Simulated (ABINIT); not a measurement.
# Te2Mo (P6_3/mmc): Bethe-Salpeter spectra with ABINIT, part 2 of 2

Aim: the absorption spectrum of Te2Mo (P6_3/mmc) with electron-hole interaction, and what each part of the kernel does.

ABINIT 10.8.3; PBE and many-body steps on it, plane waves. Known limits of the many-body steps: not at the basis limit; no spin-orbit coupling; coarse k mesh; bindings not settled in the k mesh.

So far. Step 12 (k mesh (9×9×2)): The lowest state lies at 1.406 eV, 0.070 eV under the direct gap. Step 13 (Empty states on the mesh, 12×12×4 mesh, 76 bands): On this mesh the gap is 0.764 eV.

### 14. k mesh (12×12×4)

This step: Bethe-Salpeter equation on PBE with a scissors shift, plane waves, norm-conserving pseudopotentials.

run.abi

```
acell 3*1.0 Angstrom
rprim 
  3.518200000003 -0.000000000001 0.000000000000
  -1.759100000001 3.046850575598 0.000000000000
  0.000000000000 0.000000000000 13.973600000000
ntypat 2
znucl 52 42
natom 6
typat 1 1 1 1 2 2
xred 
  0.333333333333 0.666666666667 0.621000000000
  0.666666666667 0.333333333333 0.121000000000
  0.333333333333 0.666666666667 0.879000000000
  0.666666666667 0.333333333333 0.379000000000
  0.333333333333 0.666666666667 0.250000000000
  0.666666666667 0.333333333333 0.750000000000
pp_dirpath "pseudos"
pseudos "Te.upf, Mo.upf"
ecut 39
ngkpt 12 12 4
nshiftk 1
shiftk 0 0 0
kptopt 1
chksymbreak 0
istwfk *1
occopt 1
irdwfk 1
optdriver 99
bs_calctype 1
mbpt_sciss 0.437 eV
bs_loband 61
nband 64
bs_exchange_term 1
bs_coulomb_term 21
bs_coupling 0
bs_algorithm 1
bs_freq_mesh 0 4 0.05 eV
zcut 0.1 eV
ecuteps 3
ecutwfn 19.5
inclvkb 2
mdf_epsinf 20.39
irdden 1
indata_prefix "in"
outdata_prefix "out"
tmpdata_prefix "tmp"
```

Started as:

```
OMP_NUM_THREADS=1 mpirun -n 4 abinit run.abi > log
```

It took 7.2 min on 4 MPI ranks of Arm Neoverse V1, shared host; peak memory 6.7 GiB; 29 min of CPU time.

Numbers from this step:

```
direct gap of the transition levels                            : 1.476 eV
transitions in the window                                      : 2304
first strong exciton (over a fiftieth of the strongest listed) : 1.431 eV
lowest state                                                   : 1.431 eV
binding of the lowest state below the direct gap               : 0.04463 eV
Coulomb term of one mesh cell                                  : 0.04540 eV
```

The binding is 0.98 times the screened Coulomb term of one mesh cell (0.05 eV), so it is not shown settled.

The lowest state lies at 1.431 eV, 0.045 eV under the direct gap.

The window of bands is narrower than in the first exciton run, so this row is not like for like with it.

### 15. Triplet (no exchange term)

Edit run.abi of step 14 so:

```diff
@@ -19,3 +19,3 @@
 ecut 39
-ngkpt 12 12 4
+ngkpt 3 3 1
 nshiftk 1
@@ -30,6 +30,6 @@
 mbpt_sciss 0.437 eV
-bs_loband 61
-nband 64
-bs_exchange_term 1
-bs_coulomb_term 21
+bs_loband 52
+nband 68
+bs_exchange_term 0
+bs_coulomb_term 11
 bs_coupling 0
@@ -41,4 +41,3 @@
 inclvkb 2
-mdf_epsinf 20.39
-irdden 1
+irdscr 1
 indata_prefix "in"
```

Elapsed: 29 s, on 4 MPI ranks; peak memory 0.67 GiB; 2 min of CPU time.

The lowest triplet lies at 1.169 eV; without spin-orbit coupling triplets are dark, so no spectrum is read.

### 16. Negative scissors

Edit run.abi of step 15 so:

```diff
@@ -29,6 +29,6 @@
 bs_calctype 1
-mbpt_sciss 0.437 eV
+mbpt_sciss -3.0 eV
 bs_loband 52
 nband 68
-bs_exchange_term 0
+bs_exchange_term 1
 bs_coulomb_term 11
@@ -36,4 +36,4 @@
 bs_algorithm 1
-bs_freq_mesh 0 4 0.05 eV
-zcut 0.1 eV
+bs_freq_mesh 0 1 0.05 eV
+zcut 0.15 eV
 ecuteps 3
```

Run time: 25 s. Hardware: 4 MPI ranks; peak memory 0.67 GiB.

The run stopped with an error after 25 s.

The program's words: The integral of the imaginary of dielectric function is negative !!!

The fault put into this input: negative scissors.

### 17. The runs together

Times are wall times on 4 MPI ranks of Arm Neoverse V1, shared host, good to a factor of about two.

```csv
run,mesh,transitions,broadening (eV),direct gap (eV),lowest state (eV),binding (eV),mesh cell's term (eV),tallest peak (eV),height,time
excitons,3×3×1,594,0.1,1.476,1.271,0.205,0.182,1.25,37.1,29 s
model screening,3×3×1,36,0.1,1.476,1.276,0.200,0.182,1.30,32.5,7.8 s
k mesh (6×6×1),6×6×1,144,0.1,1.476,1.361,0.115,0.114,1.90,12.5,13 s
k mesh (6×6×2),6×6×2,288,0.1,1.476,1.391,0.085,0.091,2.10,12.7,23 s
k mesh (9×9×2),9×9×2,648,0.1,1.476,1.406,0.070,0.069,2.00,14.8,55 s
k mesh (12×12×4),12×12×4,2304,0.1,1.476,1.431,0.045,0.045,2.05,13.4,7.2 min
triplet (no exchange term),3×3×1,594,0.1,1.476,1.169,0.307,0.182,-,-,29 s
```

### 18. Results

```json
{
  "excitons": "lowest state 1.271 eV (not settled in the k mesh)",
  "model screening": "lowest state 1.276 eV (not settled in the k mesh)",
  "k mesh (6×6×1)": "lowest state 1.361 eV (not settled in the k mesh)",
  "k mesh (6×6×2)": "lowest state 1.391 eV (not settled in the k mesh)",
  "k mesh (9×9×2)": "lowest state 1.406 eV (not settled in the k mesh)",
  "k mesh (12×12×4)": "lowest state 1.431 eV (not settled in the k mesh)",
  "triplet (no exchange term)": "lowest state 1.169 eV (not settled in the k mesh)"
}
```

**Reading.** On the 3×3×1 mesh the lowest exciton lies at 1.271 eV, 0.205 eV below the direct gap; one cell of the mesh carries a screened Coulomb term of 0.18 eV by a cubic estimate, rough for this lattice, so this binding is not shown settled. Between the two densest meshes the binding falls by 1.07 of the fall in the mesh cell's term (the screened Coulomb energy of a charge repeated on the supercell that the mesh stands for). The binding is still 1.0 times that term, so the mesh does not resolve the exciton and no limit can be drawn. Model screening, against «excitons (3×3×1)»: the lowest state stays within 0.01 eV (keys changed: bs_loband, nband, bs_coulomb_term, irdscr, mdf_epsinf and irdden). k mesh (6×6×1), against «model screening (3×3×1)»: the lowest state moves by +0.085 eV (keys changed: ngkpt). k mesh (6×6×2), against «k mesh (6×6×1)»: the lowest state moves by +0.030 eV (keys changed: ngkpt). k mesh (9×9×2), against «k mesh (6×6×2)»: the lowest state moves by +0.015 eV (keys changed: ngkpt). k mesh (12×12×4), against «k mesh (9×9×2)»: the lowest state moves by +0.025 eV (keys changed: ngkpt). Triplet (no exchange term), against «excitons (3×3×1)»: the lowest state moves by −0.102 eV (keys changed: bs_exchange_term). Triplets are dark. A rigid shift treats all transitions alike. In the G0W0 table the openings from the upper filled bands to the empty bands at the same k run from +0.22 to +0.70 eV (median +0.47), where the shift is +0.44 eV, so peaks stand off by such differences. Lines within a few meV of each other can be one level split by numerical noise, or distinct levels. Screening is static and electronic alone, and only transitions inside the band window count. The 3×3×1 mesh is coarse for this cell, which bears on the long-range parts of exchange and screening. The many-body steps are scalar-relativistic: spin-orbit coupling is not in them.

[Paths, hosts, dates, memory and timing lines, banners, echoed tables and standing remarks are left out of the program output.]

[Logs are printed without paths, hosts, clocks, repeated set-up lines and the standing remarks that a program may print on its own settings, such as how far it seeks lower states.]

[Runs of the session that timed out or met a known fault of the program may be left out.]

[Hosts, paths, dates, database ids (printed as entryN), source tags and the programs' standing remarks are cut or masked in the printed files.]

[G0W0 gaps are taken among the corrected bands and points alone; a level outside them can change the order at an edge.]

[Where the unnamed code stands beside ABINIT at settings called matched, ABINIT's density can come from a denser mesh and the files from another edition; pairs whose starting gaps differed by over 0.03 eV were left out, so agreement reads better than it is.]
